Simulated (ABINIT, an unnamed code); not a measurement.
# Ca3BiN (Pm-3m): Bethe-Salpeter spectra with ABINIT, part 2 of 2

Wanted: excitons and ε₂ of Ca3BiN (Pm-3m).

ABINIT 10.8.3 and the unnamed code; LDA and many-body steps on it, plane waves. Known limits of the many-body steps: not at the basis limit; exchange with frozen shells missing; screening runs away on this mesh; no spin-orbit coupling; coarse k mesh; bindings not settled in the k mesh.

So far. Step 8 (Dielectric constant by perturbation theory): The field response gives a mean ε∞ of 13.18, which the model screening below takes as its input. Step 10 (Empty states on the mesh, 4×4×4 mesh, 42 bands): On this mesh the gap is 0.687 eV.

**12. Empty states on the mesh, 4×4×4 mesh, 42 bands**

This step: DFT, LDA, plane waves, norm-conserving pseudopotentials.

The input, run.abi:

```
acell 3*1.0 Angstrom
rprim 
  4.888400000000 0.000000000000 0.000000000000
  0.000000000000 4.888400000000 0.000000000000
  0.000000000000 0.000000000000 4.888400000000
ntypat 3
znucl 20 83 7
natom 5
typat 1 1 1 2 3
xred 
  0.000000000000 0.500000000000 0.500000000000
  0.500000000000 0.000000000000 0.500000000000
  0.500000000000 0.500000000000 0.000000000000
  0.000000000000 0.000000000000 0.000000000000
  0.500000000000 0.500000000000 0.500000000000
pp_dirpath "pseudos"
pseudos "Ca.upf, Bi.upf, N.upf"
ecut 36
ngkpt 4 4 4
nshiftk 1
shiftk 0.11 0.21 0.31
kptopt 3
chksymbreak 0
iscf -2
irdden 1
istwfk *1
nband 42
nbdbuf 4
tolwfr 1e-09
nstep 60
prtvol 0
indata_prefix "in"
outdata_prefix "out"
tmpdata_prefix "tmp"
```

Run with:

```console
OMP_NUM_THREADS=1 mpirun -n 4 abinit run.abi > log
```

Numbers from this step:

| Item | Value |
| --- | --- |
| gap | 0.6874 eV |
| k of the valence top | 0.0275, 0.0525, 0.0775 |
| k of the conduction bottom | 0.0275, 0.0525, 0.0775 |
| least direct gap | 0.6874 eV |
| k points computed | 64 |
| lowest point of the top converged band, above the valence top | 5.583 eV |

On this mesh the gap is 0.687 eV.

**13. Denser, shifted k mesh (4×4×4)**

This step: Bethe-Salpeter equation on LDA with a scissors shift, plane waves, norm-conserving pseudopotentials.

run.abi: that of step 12 with these lines changed.

```diff
@@ -23,10 +23,23 @@
 chksymbreak 0
-iscf -2
+istwfk *1
+occopt 1
+irdwfk 1
+optdriver 99
+bs_calctype 1
+mbpt_sciss 0.798 eV
+bs_loband 20
+nband 38
+bs_exchange_term 1
+bs_coulomb_term 21
+bs_coupling 0
+bs_algorithm 2
+bs_freq_mesh 0 7 0.05 eV
+zcut 0.15 eV
+ecuteps 3
+ecutwfn 18
+inclvkb 2
+mdf_epsinf 13.18
 irdden 1
-istwfk *1
-nband 42
-nbdbuf 4
-tolwfr 1e-09
-nstep 60
-prtvol 0
+bs_haydock_niter 300
+bs_haydock_tol -0.02 0
 indata_prefix "in"
```

Numbers from this step:

- direct gap of the transition levels: 1.485 eV
- transitions in the window: 4992
- Coulomb term of one mesh cell: 0.1587 eV

**14. Window without empty bands**

run.abi: that of step 13 with these lines changed.

```diff
@@ -18,6 +18,6 @@
 ecut 36
-ngkpt 4 4 4
+ngkpt 2 2 2
 nshiftk 1
-shiftk 0.11 0.21 0.31
-kptopt 3
+shiftk 0 0 0
+kptopt 1
 chksymbreak 0
@@ -30,16 +30,13 @@
 bs_loband 20
-nband 38
+nband 25
 bs_exchange_term 1
-bs_coulomb_term 21
+bs_coulomb_term 11
 bs_coupling 0
-bs_algorithm 2
-bs_freq_mesh 0 7 0.05 eV
+bs_algorithm 1
+bs_freq_mesh 0 4 0.05 eV
 zcut 0.15 eV
-ecuteps 3
+ecuteps 3.6
 ecutwfn 18
 inclvkb 2
-mdf_epsinf 13.18
-irdden 1
-bs_haydock_niter 300
-bs_haydock_tol -0.02 0
+irdscr 1
 indata_prefix "in"
```

The run stopped with an error.

The program's words: BSp%nbnds cannot be smaller than homo while BSp%nbnds = 25 and Dtset%nelect =    50.00

The fault put into this input: window without empty bands.

**15. The runs together**

| run | mesh | transitions | broadening (eV) | direct gap (eV) | lowest state (eV) | binding (eV) | mesh cell's term (eV) | tallest peak (eV) | height |
| --- | --- | --- | --- | --- | --- | --- | --- | --- | --- |
| excitons | 2×2×2 | 528 | 0.15 | 1.135 | 1.154 | -0.019 | 0.014 | 1.15 | 352 |
| triplet (no exchange term) | 2×2×2 | 336 | 0.15 | 1.135 | 1.110 | 0.025 | 0.014 | - | - |
| beyond Tamm-Dancoff | 2×2×2 | 336 | 0.15 | 1.135 | 1.150 | -0.015 | 0.014 | 1.15 | 340 |
| model screening | 2×2×2 | 528 | 0.15 | 1.135 | - | - | 0.317 | 0.90 | 345 |
| denser, shifted k mesh (4×4×4) | 4×4×4 | 4992 | 0.15 | 1.485 | - | - | 0.159 | 4.35 | 12.3 |
| denser, shifted k mesh (4×4×4) | 4×4×4 | 4992 | 0.15 | 1.485 | - | - | 0.159 | 4.35 | 12.3 |

**16. What came out**

```yaml
excitons: lowest state 1.154 eV (not settled in the k mesh)
triplet_no_exchange_term: lowest state 1.110 eV (not settled in the k mesh)
beyond_tamm_dancoff: lowest state 1.150 eV (not settled in the k mesh)
model_screening: tallest peak 0.9 eV
denser_shifted_k_mesh_4x4x4: tallest peak 4.3 eV
denser_shifted_k_mesh_4x4x4: tallest peak 4.3 eV
```

In words: On the 2×2×2 mesh the lowest exciton lies at 1.154 eV, -0.019 eV below the direct gap; one cell of the mesh carries a screened Coulomb term of 0.01 eV, so this binding is not shown settled. That state is dark or weak; the first strong one lies at 1.161 eV. Bindings below are those of the lowest state. Triplet (no exchange term), against «excitons (2×2×2)»: the lowest state moves by −0.044 eV (keys changed: nband, bs_exchange_term and bs_freq_mesh). Triplets are dark. Beyond Tamm-Dancoff, against «excitons (2×2×2)»: the lowest state stays within 0.01 eV (keys changed: nband, bs_coupling and bs_freq_mesh). Model screening, against «excitons (2×2×2)»: the tallest peak goes from 1.15 eV to 0.90 eV (keys changed: bs_coulomb_term, bs_algorithm, irdscr, mdf_epsinf, irdden, bs_haydock_niter and bs_haydock_tol). Denser, shifted k mesh (4×4×4), against «model screening (2×2×2)»: the tallest peak goes from 0.90 eV to 4.35 eV (keys changed: ngkpt, shiftk, kptopt, nband, ecuteps and the band window). Denser, shifted k mesh (4×4×4), against «denser, shifted k mesh (4×4×4)»: the tallest peak stays. For «beyond Tamm-Dancoff» the program prints the energy to 0.01 eV alone, so further digits and smaller shifts mean nothing. Lines within a few meV of each other can be one level split by numerical noise, or distinct levels. Screening is static and electronic alone, and only transitions inside the band window count. The 2×2×2 mesh is coarse for this cell, which bears on the long-range parts of exchange and screening. Where an edge is built on 6p states of lead, bismuth or thallium, scalar-relativistic gaps usually stand too wide, by a few tenths to over one eV. The norm-conserving file of at least one element keeps a d shell over frozen s and p shells of the same row. Exchange with those shells is missing from the self-energy, an error of 0.3 to 0.9 eV in cases checked, whose sign depends on which edge lies on those atoms. The many-body steps are scalar-relativistic: spin-orbit coupling is not in them.

[Paths, hosts, dates, memory and timing lines, banners, echoed tables and standing remarks are left out of the program output.]

[Logs are printed without paths, hosts, clocks, repeated set-up lines and the standing remarks that a program may print on its own settings, such as how far it seeks lower states.]

[Runs of the session that timed out or met a known fault of the program may be left out.]

[Hosts, paths, dates, database ids (printed as entryN), source tags and the programs' standing remarks are cut or masked in the printed files.]

[G0W0 gaps are taken among the corrected bands and points alone; a level outside them can change the order at an edge.]

[Where the unnamed code stands beside ABINIT at settings called matched, ABINIT's density can come from a denser mesh and the files from another edition; pairs whose starting gaps differed by over 0.03 eV were left out, so agreement reads better than it is.]
